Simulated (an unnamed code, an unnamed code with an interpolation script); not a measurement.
# Settings in Wannier-interpolated G0W0: Cu2O (Cuprite)

Aim: vary the Wannier model and the GW settings for Cu2O (Cuprite) and see what the interpolated bands lose.

Calculated with the unnamed code; maximally localised Wannier functions, LDA, plane waves, PAW; PAW set soft_1.

The database entry behind the starting cell differs from later determinations by our own check (0.1 to 0.3 % short, probably kX units), so it need not match the best structure at ambient conditions.

In doubt: one-shot GW on d or f shells is unsure (steps 5, 6), so the values of those runs are not to be relied on.

## 1. The structure

The structure is cubic, space group Pn-3m (No. 224). Conventional cell: a = 4.260 Å, b = 4.260 Å, c = 4.260 Å, α = 90.00°, β = 90.00°, γ = 90.00°. Nearest to Cu lie 2 O at 1.84 Å. Nearest to O lie 4 Cu at 1.84 Å. Farther neighbours and most contacts between anions are not listed.

The cell and positions come from the Crystallography Open Database and are kept as given unless a step says otherwise.

## 2. Wannier model on 8×8×8

Localised functions give a small Hamiltonian that interpolates between mesh points at no cost.

Contents of input.yaml:

```yaml
crystal:
  lattice:
    - [4.26, 0.0, 0.0]
    - [0.0, 4.26, 0.0]
    - [0.0, 0.0, 4.26]
  atoms:
    - { symbol: Cu, position: [0.25, 0.25, 0.25] }
    - { symbol: Cu, position: [0.25, 0.75, 0.75] }
    - { symbol: Cu, position: [0.75, 0.75, 0.25] }
    - { symbol: Cu, position: [0.75, 0.25, 0.75] }
    - { symbol: O, position: [0.0, 0.0, 0.0] }
    - { symbol: O, position: [0.5, 0.5, 0.5] }
kpoints:
  mp_grid: { grid: [4, 4, 4] }
hamiltonian:
  xc: lda
  pseudopotentials: { kind: paw, paw: { folder: soft_1 }, xc_functional: pbe }
scf:
  occupations: { method: fixed }
  n_extra_bands: 41
output:
  wannier:
    kmesh: [8, 8, 8]
    projections:
      - { species: Cu, l: s, shell: 4 }
      - { species: Cu, l: d, shell: 3 }
      - { species: O, l: p, shell: 2 }
    minimise: true
    write_hr: true
    seedname: w
    conv_tol: 1.0e-06
    max_iter: 20000
    stability_check: false
    disentanglement:
      window: [2.67, 19.65]
      frozen_window: [2.67, 11.4]
      conv_tol: 1.0e-08
```

Started as:

```console
$ dft run input.yaml --threads 3 --pin off --max-ram 92160MiB --backend cuda --events-out ev --progress --plain --runs-dir out --devices 1 --max-vram 13GiB
```

Numbers of over 12 decimals in the logs are rounded to 6 here.

Output:

```text
scf.n_extra_bands = 41 over 44 filled bands (N_el = 88.0): the run solves 85 bands
GPUs: using 1 of 1 available (devices: 1).
Engine: dft, x86_64-unknown-linux-gnu
Pseudopotentials: kind: paw
Pseudopotential: Cu, paw, valence charge 19, recommended cutoff 420 eV (normal), soft_1/Cu.paw
Pseudopotential: O, paw, valence charge 6, recommended cutoff 420 eV (normal), soft_1/O.paw
Functional definition: SPW92
  exchange = slater_x
  correlation = pw_c
device memory: the entry about to start is reckoned to put 2.2 GiB on a device that reports 51.1 GiB free (of which the cap on the GPU budget leaves the run 13.0 GiB)
GPU FFT provider: cuFFT
GPU libraries: cuBLAS 13.8.2, cuFFT 12.4.0, cuSOLVER 12.3.4
Crystal: 6 atoms, lattice volume = 77.309 Å³
Basis set: ecut = 420 eV, 1503 PW (Γ)
Bands: 85, of which v1, the nominal top of the filled ones, is band 44 counted from 1 (43 counted from 0)
Symmetry: 48 space group operations
Space group: Pn-3m (ITA 224), of the structure as read, at distance tolerance 4.3e-5 Å
k-points: 10 of 64
Non-local potential: Cu, projectors of the file, l = 0: 3, l = 1: 2, l = 2: 3, l = 3: 1
Non-local potential: O, projectors of the file, l = 0: 2, l = 1: 2, l = 2: 1
PAW form: soft (Blöchl's): semilocal exchange-correlation on the pseudo side does not see the compensation charge
PAW frozen core: Cu, regenerated for the run's functional, and the local potential with it (the file was generated under x = pbe(κ = 0.804, μ = 0.219515), c = pbe(β = 0.066725))
PAW frozen core: O, regenerated for the run's functional, and the local potential with it (the file was generated under x = pbe(κ = 0.804, μ = 0.219515), c = pbe(β = 0.066725))
PAW one-centre angular grid: Cu, 590 points (default); XC on 64 Gauss nodes
PAW one-centre angular grid: O, 110 points (default); XC on 64 Gauss nodes
Initial density: superposition of atomic densities (chi_scale 0.1, normalization cell, long waves kept (reshape's long-wave potential 0.00 eV rms))
Initial wavefunctions: pseudopotential atomic-orbital guess
GPU buffer pool allocated for 27000 grid points (all kernels)
GPU transforms: local potential and band sums: pruned to the plane-wave sphere, on 30×30×30
Functional: x = slater, c = lda
SCF iter   1: F=—  HF=-27330.939188 eV  |F-HF|=—  |Δ(HF+E_count)|=         —  Δρ=8.97e-2  dr2=3.33e0  ethr=3.10e-3  ⟨swp⟩=4.0  Hψ=2598  notcnv=0  defer=358
preconditioner: auto → Resta (q_TF=auto, 2.788 Å⁻¹)  ε∞=2.9  [insulator: Δε(μ)=0.609 eV  Ē_g=23.116 eV  n_scr=26 (ndim 8)  ℏωp=31.6 eV  f_vac=0.004  ε∞_Penn≈2.9]
SCF iter   2: F=—  HF=-27330.548784 eV  |F-HF|=—  |Δ(HF+E_count)|=   3.90e-1  Δρ=2.77e-2  dr2=2.35e-1  ethr=3.10e-3  ⟨swp⟩=2.3  Hψ=1273  notcnv=0  defer=374
SCF iter   3: F=—  HF=-27330.533531 eV  |F-HF|=—  |Δ(HF+E_count)|=   1.53e-2  Δρ=3.49e-2  dr2=4.50e-1  ethr=2.68e-4  ⟨swp⟩=2.0  Hψ=1018  notcnv=0  defer=384
SCF iter   4: F=—  HF=-27330.548249 eV  |F-HF|=—  |Δ(HF+E_count)|=   1.47e-2  Δρ=2.02e-2  dr2=2.10e-1  ethr=2.68e-4  ⟨swp⟩=2.3  Hψ=1225  notcnv=0  defer=384
SCF iter   5: F=—  HF=-27330.491238 eV  |F-HF|=—  |Δ(HF+E_count)|=   5.70e-2  Δρ=3.98e-3  dr2=7.38e-3  ethr=2.39e-4  ⟨swp⟩=2.0  Hψ=799  notcnv=0  defer=386
SCF iter   6: F=—  HF=-27330.489296 eV  |F-HF|=—  |Δ(HF+E_count)|=   1.94e-3  Δρ=7.25e-4  dr2=2.10e-4  ethr=8.39e-6  ⟨swp⟩=2.0  Hψ=1146  notcnv=0  defer=385
SCF iter   7: F=—  HF=-27330.489706 eV  |F-HF|=—  |Δ(HF+E_count)|=   4.10e-4  Δρ=1.16e-4  dr2=8.64e-6  ethr=2.38e-7  ⟨swp⟩=2.0  Hψ=776  notcnv=0  defer=347
SCF iter   8: F=—  HF=-27330.489793 eV  |F-HF|=—  |Δ(HF+E_count)|=   8.67e-5  Δρ=3.77e-5  dr2=4.24e-7  ethr=9.82e-9  ⟨swp⟩=2.0  Hψ=870  notcnv=0  defer=344
SCF iter   9: F=-27330.489793 eV  HF=-27330.489793 eV  |F-HF|=7.42e-9  |Δ(HF+E_count)|=   3.31e-7  Δρ=1.70e-5  dr2=9.14e-8  ethr=1.14e-10  ⟨swp⟩=10.1  Hψ=4882  notcnv=0
SCF 1 converged in 9 iterations: F = -27330.489793 eV  dr2 = 9.14e-8
[...]
device memory: the entry about to start is reckoned to put 2.7 GiB on a device that reports 51.0 GiB free (of which the cap on the GPU budget leaves the run 13.0 GiB)
NSCF: frozen V_eff on 10 k-points
[...]
device memory: the entry about to start is reckoned to put 2.0 GiB on a device that reports 51.0 GiB free (of which the cap on the GPU budget leaves the run 13.0 GiB)
NSCF: frozen V_eff on 38 k-points
the Wannier pass solved 38 of the 512 points of its mesh, and has the states at the others by symmetry: states obtained by the crystal's operations at points that were solved too leave a residual of 3.14e-13 eV (read by the count's bands and the next), within 5.56e-6 eV
SCF converged after 9 iterations
Free energy (F): -27330.489793 eV
Harris-Foulkes:  -27330.489793 eV  (|F-HF|=7.42e-9)
Internal energy: -27330.489793 eV  (E = F + TS)
E sigma→0 (E₀):  -27330.489793 eV
Fermi energy:    10.270151 eV
--- Per-component energies (eV) ---
  E_band       = -1876.984378
  E_kinetic    = 1375.818301
  E_local      = -21563.025614  (includes V_loc(G=0)·N_el)
  E_nonlocal   = 3704.134659
  E_hartree    = 9105.677085
  E_xc         = -408.153179
  E_vxc        = -527.496805  (∫ρ·V_xc dr)
  E_paw        = -7296.679985  (= ΣΔE_a)
  E_vpaw       = -3077.820779  (= ΣTr[D̂ρ^β])
  E_aug_tail   = 0.005602  (compensation charges beyond the density's cutoff)
  E_ewald      = -12250.259150
  E_core_change = 1.992487  (= ΣΔE_core)
  E_smearing   = -0.000000  (= −TS)
  E_closure    = 0.000000  (closes the sum)
  Σ components = -27330.489793   (vs F -27330.489793, Δ=0.00e0)
--- Band table (eV; the first three rows and the last of 10) ---
  k-point 0: bands = [... 40 lower, 8.7194, 10.2702, 10.2702, 10.2702, 10.8047, 11.4739, 11.4739, 18.1152, ... 37 higher]
  k-point 1: bands = [... 40 lower, 8.7291, 8.9034, 10.1170, 10.1170, 11.3328, 12.3942, 12.8494, 17.2210, ... 37 higher]
  k-point 2: bands = [... 40 lower, 9.0889, 9.0889, 9.8620, 9.8620, 12.5261, 12.5261, 14.4740, 14.4740, ... 37 higher]
  k-point 9: bands = [... 40 lower, 9.2520, 9.7036, 9.7036, 9.7036, 12.6889, 12.6889, 12.6889, 15.1101, ... 37 higher]
Wannier search: line search 1 of at most 20000: gauge-dependent spread (as the search counts it) 2.4332879 Å², largest recent change 2.7e-1 Å² against conv_tol 1.0e-6 Å², 0 stops escaped
```

It took 19 s on 1 × NVIDIA H100 80GB HBM3 (shared by 6 runs) with 3 threads of AMD EPYC 7R13 (Zen 3), shared host; peak memory 1.5 GiB; 22 s of CPU time.

In the SCF lines HF is the Harris–Foulkes energy and dr2 the Hartree energy of the density residual, in eV; the loop may stop once dr2 is under the threshold and the program's other checks hold. Hψ counts applications of the Hamiltonian.

Numbers from this step:

```yaml
gauge_invariant_spread: 30.05 Å²
diagonal_spread: 6.86e-4 Å²
off_diagonal_spread: 1.909 Å²
total_spread: 31.96 Å²
least_projectability: 0.3184
localisation_steps: 64
disentanglement_steps: 117
r_m_s_interpolation_error: 0.005470 eV
r_m_s_error_near_the_gap: 0.007990 eV
```

Near the gap the model misses directly solved bands by 8.0 meV r.m.s. and by 84 meV at most in the window tested. This tests the starting bands, not the corrections carried with them.

## 3. Wannier model on 4×4×4

input.yaml: that of step 2 with these lines changed.

```diff
@@ -22,3 +22,3 @@
   wannier:
-    kmesh: [8, 8, 8]
+    kmesh: [4, 4, 4]
     projections:
```

Output:

```text
[...]
GPUs: using 1 of 1 available (devices: 1).
[...]
GPU FFT provider: cuFFT
GPU libraries: cuBLAS 13.8.2, cuFFT 12.4.0, cuSOLVER 12.3.4
Crystal: 6 atoms, lattice volume = 77.309 Å³
Basis set: ecut = 420 eV, 1503 PW (Γ)
Bands: 85, of which v1, the nominal top of the filled ones, is band 44 counted from 1 (43 counted from 0)
Symmetry: 48 space group operations
[...]
k-points: 10 of 64
[...]
GPU buffer pool allocated for 27000 grid points (all kernels)
[...]
SCF iter   1: F=—  HF=-27330.939188 eV  |F-HF|=—  |Δ(HF+E_count)|=         —  Δρ=8.97e-2  dr2=3.33e0  ethr=3.10e-3  ⟨swp⟩=4.0  Hψ=2598  notcnv=0  defer=358
[...]
SCF iter   9: F=-27330.489793 eV  HF=-27330.489793 eV  |F-HF|=7.42e-9  |Δ(HF+E_count)|=   3.31e-7  Δρ=1.70e-5  dr2=9.14e-8  ethr=1.14e-10  ⟨swp⟩=10.1  Hψ=4882  notcnv=0
SCF 1 converged in 9 iterations: F = -27330.489793 eV  dr2 = 9.14e-8
[...]
NSCF: frozen V_eff on 10 k-points
[...]
SCF converged after 9 iterations
Free energy (F): -27330.489793 eV
[...]
Internal energy: -27330.489793 eV  (E = F + TS)
E sigma→0 (E₀):  -27330.489793 eV
Fermi energy:    10.270151 eV
[...]
--- Band table (eV; the first three rows and the last of 10) ---
  k-point 0: bands = [... 40 lower, 8.7194, 10.2702, 10.2702, 10.2702, 10.8047, 11.4739, 11.4739, 18.1152, ... 37 higher]
  k-point 1: bands = [... 40 lower, 8.7291, 8.9034, 10.1170, 10.1170, 11.3328, 12.3942, 12.8494, 17.2210, ... 37 higher]
  k-point 2: bands = [... 40 lower, 9.0889, 9.0889, 9.8620, 9.8620, 12.5261, 12.5261, 14.4740, 14.4740, ... 37 higher]
  k-point 9: bands = [... 40 lower, 9.2520, 9.7036, 9.7036, 9.7036, 12.6889, 12.6889, 12.6889, 15.1101, ... 37 higher]
[...]
```

Run time: 6.8 s. Hardware: 1 × NVIDIA H100 80GB HBM3 (shared by 6 runs) with 3 threads; peak memory 1 GiB.

Numbers from this step:

```yaml
gauge_invariant_spread: 26.86 Å²
diagonal_spread: 3.70e-4 Å²
off_diagonal_spread: 2.507 Å²
total_spread: 29.36 Å²
least_projectability: 0.3512
localisation_steps: 56
disentanglement_steps: 36
r_m_s_interpolation_error: 0.02531 eV
r_m_s_error_near_the_gap: 0.03212 eV
```

Near the gap the model misses directly solved bands by 32.1 meV r.m.s. and by 299 meV at most in the window tested. This tests the starting bands, not the corrections carried with them.

Frozen up to 1.13 eV; above it the model need not follow the bands. Electronic bands along the path, in eV, zero at the valence-band top; v1 is the highest filled band, c1 the lowest empty one:

| point | v4 | v3 | v2 | v1 | c1 | c2 | c3 | c4 |
| --- | --- | --- | --- | --- | --- | --- | --- | --- |
| Γ | -1.55 | 0.00 | 0.00 | 0.00 | 0.53 | 7.84 | 7.84 | 7.84 |
| halfway | -1.54 | -1.37 | -0.15 | -0.15 | 1.06 | 3.55 | 7.59 | 7.59 |
| X | -1.18 | -1.18 | -0.41 | -0.41 | 2.28 | 2.28 | 7.30 | 7.30 |
| halfway | -1.23 | -1.23 | -0.55 | -0.55 | 2.30 | 2.30 | 5.42 | 5.42 |
| M | -1.20 | -1.20 | -0.67 | -0.67 | 1.89 | 1.89 | 4.88 | 4.88 |
| halfway | -1.48 | -1.24 | -0.58 | -0.29 | 1.47 | 3.71 | 4.21 | 6.65 |
| Γ | -1.55 | 0.00 | 0.00 | 0.00 | 0.53 | 7.84 | 7.84 | 7.84 |
| halfway | -1.48 | -0.86 | -0.86 | -0.48 | 1.86 | 4.27 | 4.27 | 4.58 |
| R | -1.02 | -0.57 | -0.57 | -0.57 | 4.84 | 4.84 | 4.84 | 7.61 |
| halfway | -1.26 | -1.08 | -0.72 | -0.58 | 2.30 | 3.11 | 4.46 | 5.45 |
| X | -1.18 | -1.18 | -0.41 | -0.41 | 2.28 | 2.28 | 7.30 | 7.30 |
| jump to R | -1.02 | -0.57 | -0.57 | -0.57 | 4.84 | 4.84 | 4.84 | 7.61 |
| halfway | -0.95 | -0.95 | -0.88 | -0.60 | 2.71 | 3.55 | 4.83 | 4.83 |
| M | -1.20 | -1.20 | -0.67 | -0.67 | 1.89 | 1.89 | 4.88 | 4.88 |

The same for Kohn-Sham, solved directly:

| point | v4 | v3 | v2 | v1 | c1 | c2 | c3 | c4 |
| --- | --- | --- | --- | --- | --- | --- | --- | --- |
| Γ | -1.55 | 0.00 | 0.00 | 0.00 | 0.53 | 1.20 | 1.20 | 7.84 |
| X | -1.18 | -1.18 | -0.41 | -0.41 | 2.26 | 2.26 | 4.20 | 4.20 |
| M | -1.20 | -1.20 | -0.67 | -0.67 | 1.89 | 1.89 | 3.83 | 3.83 |
| Γ | -1.55 | 0.00 | 0.00 | 0.00 | 0.53 | 1.20 | 1.20 | 7.84 |
| R | -1.02 | -0.57 | -0.57 | -0.57 | 2.42 | 2.42 | 2.42 | 4.84 |
| X | -1.18 | -1.18 | -0.41 | -0.41 | 2.26 | 2.26 | 4.20 | 4.20 |
| R | -1.02 | -0.57 | -0.57 | -0.57 | 2.42 | 2.42 | 2.42 | 4.84 |
| M | -1.20 | -1.20 | -0.67 | -0.67 | 1.89 | 1.89 | 3.83 | 3.83 |

## 4. A faulty Wannier input

input.yaml: that of step 3 with these lines changed.

```diff
@@ -34,4 +34,4 @@
     disentanglement:
-      window: [2.67, 19.65]
-      frozen_window: [2.67, 11.4]
+      window: [2.67, 10.8]
+      frozen_window: [2.67, 10.6]
       conv_tol: 1.0e-08
```

Output:

```text
scf.n_extra_bands = 41 over 44 filled bands (N_el = 88.0): the run solves 85 bands
GPUs: using 1 of 1 available (devices: 1).
Engine: dft, x86_64-unknown-linux-gnu
Pseudopotentials: kind: paw
Pseudopotential: Cu, paw, valence charge 19, recommended cutoff 420 eV (normal), soft_1/Cu.paw
Pseudopotential: O, paw, valence charge 6, recommended cutoff 420 eV (normal), soft_1/O.paw
Functional definition: SPW92
  exchange = slater_x
  correlation = pw_c
device memory: the entry about to start is reckoned to put 2.2 GiB on a device that reports 61.7 GiB free (of which the cap on the GPU budget leaves the run 13.0 GiB)
GPU FFT provider: cuFFT
GPU libraries: cuBLAS 13.8.2, cuFFT 12.4.0, cuSOLVER 12.3.4
Crystal: 6 atoms, lattice volume = 77.309 Å³
Basis set: ecut = 420 eV, 1503 PW (Γ)
Bands: 85, of which v1, the nominal top of the filled ones, is band 44 counted from 1 (43 counted from 0)
Symmetry: 48 space group operations
Space group: Pn-3m (ITA 224), of the structure as read, at distance tolerance 4.3e-5 Å
k-points: 10 of 64
Non-local potential: Cu, projectors of the file, l = 0: 3, l = 1: 2, l = 2: 3, l = 3: 1
Non-local potential: O, projectors of the file, l = 0: 2, l = 1: 2, l = 2: 1
PAW form: soft (Blöchl's): semilocal exchange-correlation on the pseudo side does not see the compensation charge
PAW frozen core: Cu, regenerated for the run's functional, and the local potential with it (the file was generated under x = pbe(κ = 0.804, μ = 0.219515), c = pbe(β = 0.066725))
[...]
NSCF: frozen V_eff on 10 k-points
[...]
device memory: the entry about to start is reckoned to put 2.0 GiB on a device that reports 61.3 GiB free (of which the cap on the GPU budget leaves the run 13.0 GiB)
NSCF: frozen V_eff on 13 k-points
the Wannier pass solved 13 of the 64 points of its mesh, and has the states at the others by symmetry: states obtained by the crystal's operations at points that were solved too leave a residual of 3.96e-13 eV (read by the count's bands and the next), within 4.17e-6 eV
SCF converged after 9 iterations
Free energy (F): -27330.489793 eV
Harris-Foulkes:  -27330.489793 eV  (|F-HF|=7.42e-9)
Internal energy: -27330.489793 eV  (E = F + TS)
E sigma→0 (E₀):  -27330.489793 eV
Fermi energy:    10.270151 eV
--- Per-component energies (eV) ---
  E_band       = -1876.984378
  E_kinetic    = 1375.818301
  E_local      = -21563.025614  (includes V_loc(G=0)·N_el)
  E_nonlocal   = 3704.134659
  E_hartree    = 9105.677085
  E_xc         = -408.153179
  E_vxc        = -527.496805  (∫ρ·V_xc dr)
  E_paw        = -7296.679985  (= ΣΔE_a)
  E_vpaw       = -3077.820779  (= ΣTr[D̂ρ^β])
  E_aug_tail   = 0.005602  (compensation charges beyond the density's cutoff)
  E_ewald      = -12250.259150
  E_core_change = 1.992487  (= ΣΔE_core)
  E_smearing   = -0.000000  (= −TS)
  E_closure    = 0.000000  (closes the sum)
  Σ components = -27330.489793   (vs F -27330.489793, Δ=0.00e0)
--- Band table (eV; the first three rows and the last of 10) ---
  k-point 0: bands = [... 40 lower, 8.7194, 10.2702, 10.2702, 10.2702, 10.8047, 11.4739, 11.4739, 18.1152, ... 37 higher]
  k-point 1: bands = [... 40 lower, 8.7291, 8.9034, 10.1170, 10.1170, 11.3328, 12.3942, 12.8494, 17.2210, ... 37 higher]
  k-point 2: bands = [... 40 lower, 9.0889, 9.0889, 9.8620, 9.8620, 12.5261, 12.5261, 14.4740, 14.4740, ... 37 higher]
  k-point 9: bands = [... 40 lower, 9.2520, 9.7036, 9.7036, 9.7036, 12.6889, 12.6889, 12.6889, 15.1101, ... 37 higher]
```

Wall time 6.7 s (1 × NVIDIA H100 80GB HBM3 (shared by 6 runs) with 3 threads); peak memory 0.91 GiB.

The self-consistent loop converged; the step after it was not made. The program's words: output.wannier: at mesh point 0 (counted from 0) output.wannier.disentanglement.window holds 26 states for 30 functions, beside 0 of inner shells that are left out. Raise the window's top, and output.wannier.disentanglement.top_band where it is typed. No Wannier file is written

The fault put into this input: an outer window with too few states.

## 5. G0W0: 4×4×4 mesh, 322 empty bands, screening to 150 eV, PAW set soft_1 files

G0W0 replaces the xc potential by the self-energy, built once from these orbitals. Only a window of levels is corrected, while the sums run over the empty bands that the input names.

This step: G0W0 on LDA, plane waves, PAW; PAW set soft_1.

input.yaml, the sections that differ from step 4:

```yaml
scf:
  occupations: { method: fixed }
gw:
  n_empty_bands: 322
  ecut_chi: 150.0
  qp_bands: [v26, c1]
  screening: { model: contour_deformation }
# crystal, kpoints, hamiltonian: as in step 4
# output: removed
```

Output:

```text
GPUs: using 1 of 1 available (devices: 1).
[...]
GPU FFT provider: cuFFT
GPU libraries: cuBLAS 13.8.2, cuFFT 12.4.0, cuSOLVER 12.3.4
Crystal: 6 atoms, lattice volume = 77.309 Å³
Basis set: ecut = 420 eV, 1503 PW (Γ)
Bands: 53, of which v1, the nominal top of the filled ones, is band 44 counted from 1 (43 counted from 0)
Symmetry: 48 space group operations
[...]
k-points: 10 of 64
[...]
9    38      8.5358   -48.1560     9.9983   -38.1011  0.5778     8.4791     8.4792  root ?
[...]
9    42      9.7036   -41.5475     7.1335   -34.3351  0.6465     9.6245     9.6248  root
     9    43      9.7036   -41.5475     7.1335   -34.3351  0.6465     9.6245     9.6248  root
     9    44      9.7036   -41.5475     7.1335   -34.3351  0.6465     9.6245     9.6248  root
     9    45     12.6889    -9.2593    -3.8761   -13.5973  0.7476    13.1590    13.1509  root
[key lines of the parts left out:]
SCF converged after 9 iterations
Free energy (F): -27330.489793 eV
Fermi energy:    10.270154 eV
```

The job ended after 23 s (1 × NVIDIA H100 80GB HBM3 (shared by 6 runs) with 3 threads; peak memory 1.3 GiB; 28 s of CPU time).

The G0W0 gap on the mesh is 1.380 eV.

## 6. G0W0: 2×2×2 mesh, 322 empty bands, screening to 150 eV, PAW set soft_1 files

input.yaml: that of step 5 with these lines changed.

```diff
@@ -13,3 +13,3 @@
 kpoints:
-  mp_grid: { grid: [4, 4, 4] }
+  mp_grid: { grid: [2, 2, 2] }
 hamiltonian:
```

Output:

```text
GPUs: using 1 of 1 available (devices: 1).
[...]
concurrent solve slots: 2 of 3 are kept, ahead of what memory takes: no pass of the eigensolver takes more rounds on 2
[...]
GPU FFT provider: cuFFT
GPU libraries: cuBLAS 13.8.2, cuFFT 12.4.0, cuSOLVER 12.3.4
Crystal: 6 atoms, lattice volume = 77.309 Å³
Basis set: ecut = 420 eV, 1503 PW (Γ)
[...]
3    41      9.3233   -45.2504     6.8849   -38.6730  0.5297     9.5986     9.6308  root ?
     3    42      9.7539   -41.7414     7.4975   -34.2480  0.6268     9.7581     9.7581  root
     3    43      9.7539   -41.7414     7.4975   -34.2480  0.6268     9.7581     9.7581  root
     3    44      9.7539   -41.7414     7.4975   -34.2480  0.6268     9.7581     9.7581  root
     3    45     12.7116    -9.0584    -4.2578   -13.6358  0.7241    13.0353    13.0313  root
[key lines of the parts left out:]
SCF converged after 9 iterations
Free energy (F): -27330.102670 eV
Fermi energy:    10.336242 eV
```

Run time: 8.4 s. Hardware: 1 × NVIDIA H100 80GB HBM3 (shared by 6 runs) with 3 threads; peak memory 1.1 GiB; 9.9 s of CPU time.

The G0W0 gap on the mesh is 1.175 eV.

(Continued in part 2 of 2.)

[Paths, hosts, dates, memory and timing lines, banners, echoed tables and standing remarks are left out of the program output.]

[Logs are printed without paths, hosts, clocks, repeated set-up lines and the standing remarks that a program may print on its own settings, such as how far it seeks lower states.]

[Runs of the session that timed out or met a known fault of the program may be left out.]

[Hosts, paths, dates, database ids (printed as entryN), source tags and the programs' standing remarks are cut or masked in the printed files.]
